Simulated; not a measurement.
# hypothetical Cr3CdC: which magnetic order is lowest

Aim: find out whether hypothetical Cr3CdC carries moments, and which collinear order costs least.

Main program and level: unnamed code; LDA; plane-wave spin-polarised DFT, collinear, default PAW files, relaxation of atoms and cell.

Report form: the programs' logs are mostly left out.

### Step 1. Set-up

It takes space group Pm-3m (No. 221, cubic). Conventional cell: a = 3.958 Å, b = 3.958 Å, c = 3.958 Å, α = 90.00°, β = 90.00°, γ = 90.00°. Nearest to Cd lie 12 Cr at 2.80 Å. Cr has 2 C at 1.98 Å and 4 Cd at 2.80 Å and 8 Cr at 2.80 Å nearest. C has 6 Cr at 1.98 Å nearest. invented: MgCo3C (Pm-3m) with Cr for Co, Cd for Mg. Farther neighbours are not listed.

### Step 2. Coarse relaxation

Cell and atoms are relaxed together, until forces and stress fall under their thresholds.

input.yaml reads:

```yaml
crystal:
  lattice:
    - [3.957671, 0.0, 0.0]
    - [0.0, 3.957671, 0.0]
    - [0.0, 0.0, 3.957671]
  atoms:
    - { symbol: Cd, position: [0.0, 0.0, 0.0] }
    - { symbol: Cr, position: [0.0, 0.5, 0.5], spin: 2.5 }
    - { symbol: Cr, position: [0.5, 0.0, 0.5], spin: 2.5 }
    - { symbol: Cr, position: [0.5, 0.5, 0.0], spin: 2.5 }
    - { symbol: C, position: [0.5, 0.5, 0.5] }
magnetization:
  spin_polarized: true
kpoints:
  mp_grid: { grid: [6, 6, 6] }
hamiltonian:
  xc: lda
scf:
  occupations: { method: fermi_dirac, width: 0.1 }
  lower_state_search: "off"
relax:
  adjacent_minimum: "off"
  f_tol: 0.05
  max_steps: 40
  cell: { stress_tol: 0.5 }
```

On the command line:

```
> dft run input.yaml --threads 2 --pin off --max-ram 5120MiB --backend cpu --events-out ev --progress --plain --runs-dir out
```

The job ended after 21 s (2 threads of Arm Neoverse V1, shared host; peak memory 0.4 GiB).

Step by step:

```
step  energy less that of the first step (eV)  largest force component (eV/Å)  pressure (GPa)  volume (Å³)
   1                                   0.0000                          0.0000          -16.12        61.99
   2                                  -0.2546                          0.0000           -1.92        57.78
   3                                  -0.2581                          0.0000            0.28        57.26
  4*                                  -0.2535                          0.0000            0.16        57.26
```

Relaxation steps marked * repeat the geometry before them on a plane-wave basis chosen anew for their cell, so energy and pressure can jump there.

The run keeps the 48 symmetry operations that it works with, so distortions that break them were not tested.

```
conventional cell, symmetrised  before  after  change
                         a (Å)   3.958  3.854  -2.6 %
                         b (Å)   3.958  3.854  -2.6 %
                         c (Å)   3.958  3.854  -2.6 %
              volume (Å³/atom)   12.40  11.45  -7.6 %
```

Final coordinates:

```xyz
5
Lattice="3.8543 0.0000 0.0000 0.0000 3.8543 0.0000 0.0000 0.0000 3.8543" Properties=species:S:1:pos:R:3 pbc="T T T"
Cd    0.0000    0.0000    0.0000
Cr    0.0000    1.9271    1.9271
Cr    1.9271    0.0000    1.9271
Cr    1.9271    1.9271    0.0000
C     1.9271    1.9271    1.9271
```

The relaxation ends with a pressure of 0.16 GPa.

### Step 3. Relaxation

This relaxation starts from the cell in which the run before ended, with a plane-wave basis chosen for that cell.

input.yaml, the sections that differ from step 2:

```yaml
crystal:
  lattice:
    - [3.85429856, 0.0, 0.0]
    - [0.0, 3.85429856, 0.0]
    - [0.0, 0.0, 3.85429856]
  atoms:
    - { symbol: Cd, position: [0.0, 0.0, 0.0] }
    - { symbol: Cr, position: [0.0, 0.5, 0.5], spin: 2.5 }
    - { symbol: Cr, position: [0.5, 0.0, 0.5], spin: 2.5 }
    - { symbol: Cr, position: [0.5, 0.5, 0.0], spin: 2.5 }
    - { symbol: C, position: [0.5, 0.5, 0.5] }
kpoints:
  mp_grid: { grid: [10, 10, 10] }
relax:
  adjacent_minimum: "off"
  f_tol: 0.01
  max_steps: 60
  cell: {}
# magnetization, hamiltonian, scf: as in step 2
```

Elapsed: 34 s, on 2 threads; peak memory 0.49 GiB.

Little changed from the start: no atom moved by 0.005 Å and no cell edge by 0.1 %.

### Step 4. Start 1: ferro +++

The first start has every moment pointing the same way.

Edit input.yaml of step 3 so:

```diff
@@ -2,5 +2,5 @@
   lattice:
-    - [3.85429856, 0.0, 0.0]
-    - [0.0, 3.85429856, 0.0]
-    - [0.0, 0.0, 3.85429856]
+    - [3.85504914, 0.0, 0.0]
+    - [0.0, 3.85504914, 0.0]
+    - [0.0, 0.0, 3.85504914]
   atoms:
@@ -19,7 +19,6 @@
   occupations: { method: fermi_dirac, width: 0.1 }
-  lower_state_search: "off"
-relax:
-  adjacent_minimum: "off"
-  f_tol: 0.01
-  max_steps: 60
-  cell: {}
+checkpoint:
+  write: ground.run
+  compress: false
+  write_wavefunctions: false
+  write_every: 100000
```

Run time: 2.2 min. Hardware: 2 threads; peak memory 2 GiB.

The site moment vanishes on all atoms.

The run ends non-magnetic by the rule used here (no moment over 0.15 μB; the largest is 0.000).

### Step 5. Order 2, typed as antiferro q=(0,0,1/2) +−+−+−

Wavevectors q are in fractions of the reciprocal vectors of the first cell as typed.

Opposed moments come next; the k mesh has the same density, so that energies compare.

This order needs a doubled cell of 10 atoms.

input.yaml, the sections that differ from step 4:

```yaml
crystal:
  lattice:
    - [3.85504914, 0.0, 0.0]
    - [0.0, 3.85504914, 0.0]
    - [0.0, 0.0, 7.71009828]
  atoms:
    - { symbol: Cd, position: [0.0, 0.0, 0.0] }
    - { symbol: Cd, position: [0.0, 0.0, 0.5] }
    - { symbol: Cr, position: [0.0, 0.5, 0.25], spin: 2.5 }
    - { symbol: Cr, position: [0.0, 0.5, 0.75], spin: -2.5 }
    - { symbol: Cr, position: [0.5, 0.0, 0.25], spin: 2.5 }
    - { symbol: Cr, position: [0.5, 0.0, 0.75], spin: -2.5 }
    - { symbol: Cr, position: [0.5, 0.5, 0.0], spin: 2.5 }
    - { symbol: Cr, position: [0.5, 0.5, 0.5], spin: -2.5 }
    - { symbol: C, position: [0.5, 0.5, 0.25] }
    - { symbol: C, position: [0.5, 0.5, 0.75] }
kpoints:
  mp_grid: { grid: [10, 10, 5] }
# magnetization, hamiltonian, scf, checkpoint: as in step 4
```

It took 6.2 min on 2 threads; peak memory 1.6 GiB.

The run was cut off at its time limit.

### Step 6. Run 3 (antiferro q=(1/2,1/2,1/2) +−+−+−)

A self-consistent run from these starting moments shows which magnetic state they lead to.

The cell is doubled to 10 atoms to hold this order.

input.yaml, the sections that differ from step 5:

```yaml
crystal:
  lattice:
    - [7.71009828, 0.0, 0.0]
    - [3.85504914, 3.85504914, 0.0]
    - [3.85504914, 0.0, 3.85504914]
  atoms:
    - { symbol: Cd, position: [0.0, 0.0, 0.0] }
    - { symbol: Cd, position: [0.5, 0.0, 0.0] }
    - { symbol: Cr, position: [0.5, 0.5, 0.5], spin: 2.5 }
    - { symbol: Cr, position: [0.0, 0.5, 0.5], spin: -2.5 }
    - { symbol: Cr, position: [0.0, 0.0, 0.5], spin: 2.5 }
    - { symbol: Cr, position: [0.5, 0.0, 0.5], spin: -2.5 }
    - { symbol: Cr, position: [0.0, 0.5, 0.0], spin: 2.5 }
    - { symbol: Cr, position: [0.5, 0.5, 0.0], spin: -2.5 }
    - { symbol: C, position: [0.75, 0.5, 0.5] }
    - { symbol: C, position: [0.25, 0.5, 0.5] }
kpoints:
  mp_grid: { grid: [5, 10, 10] }
# magnetization, hamiltonian, scf, checkpoint: as in step 5
```

Elapsed: 3 min, on 2 threads; peak memory 1.8 GiB; 6 min of CPU time.

The site moment vanishes on all atoms.

The run ends non-magnetic by the rule used here (no moment over 0.15 μB; the largest is 0.000).

### Step 7. Run 4 (antiferro q=(0,0,1/2) +−−++−)

This order needs a doubled cell of 10 atoms.

This run holds the same structure in another cell (a 7.710 → 3.855 Å, b 5.452 → 3.855 Å, c 5.452 → 7.710 Å, α 60.0 → 90.0°, β 45.0 → 90.0°, γ 45.0 → 90.0°).

input.yaml, the sections that differ from step 6:

```yaml
crystal:
  lattice:
    - [3.85504914, 0.0, 0.0]
    - [0.0, 3.85504914, 0.0]
    - [0.0, 0.0, 7.71009828]
  atoms:
    - { symbol: Cd, position: [0.0, 0.0, 0.0] }
    - { symbol: Cd, position: [0.0, 0.0, 0.5] }
    - { symbol: Cr, position: [0.0, 0.5, 0.25], spin: 2.5 }
    - { symbol: Cr, position: [0.0, 0.5, 0.75], spin: -2.5 }
    - { symbol: Cr, position: [0.5, 0.0, 0.25], spin: -2.5 }
    - { symbol: Cr, position: [0.5, 0.0, 0.75], spin: 2.5 }
    - { symbol: Cr, position: [0.5, 0.5, 0.0], spin: 2.5 }
    - { symbol: Cr, position: [0.5, 0.5, 0.5], spin: -2.5 }
    - { symbol: C, position: [0.5, 0.5, 0.25] }
    - { symbol: C, position: [0.5, 0.5, 0.75] }
kpoints:
  mp_grid: { grid: [10, 10, 5] }
# magnetization, hamiltonian, scf, checkpoint: as in step 6
```

The job ended after 6.1 min (2 threads; peak memory 1.6 GiB).

The run was cut off at its time limit.

The program's message: “Error: SIGTERM received: cancelled ahead of the end of the searches for a lower state and the checks behind the self-consistent cycle: the result that stood is reported, with what was made of it, and …”

### Step 8. Outcome

```json
{
 "lowest state found": "non-magnetic",
 "starts that kept a moment": "0 of 2"
}
```

None of the 2 starts keeps a moment, so these runs find no magnetism at this level; orders in larger cells may still exist. The runs' energies spread over under 0.001 meV an atom. Not in the ranking, since the run did not finish: «antiferro q=(0,0,1/2) +−+−+−» and «antiferro q=(0,0,1/2) +−−++−». Over both relaxations the volume changed by -7.6 %. The shortest Cr–Cr distance went from 2.80 to 2.73 Å.

Caveats: Only free energies at a smearing of 0.1 eV are compared; with states at the Fermi level the differences shift at zero width. Only the starts of this study were tried; further patterns, canted and longer-period orders are not in the ranking. The compound is invented; its stability against other structures was not tested.

[Logs and program files are shortened in this print: banners, set-up blocks, solver, clock and traceback lines can be left out without a mark of their own.]

[Logs are printed without paths, hosts, clocks, repeated set-up lines and the standing remarks that a program may print on its own settings, such as how far it seeks lower states.]

[Hosts, paths, dates, database ids (printed as entryN), source tags and the programs' standing remarks are cut or masked in the printed files.]

[Where a cell is said to come from a database of computed structures, the database is the Materials Project.]
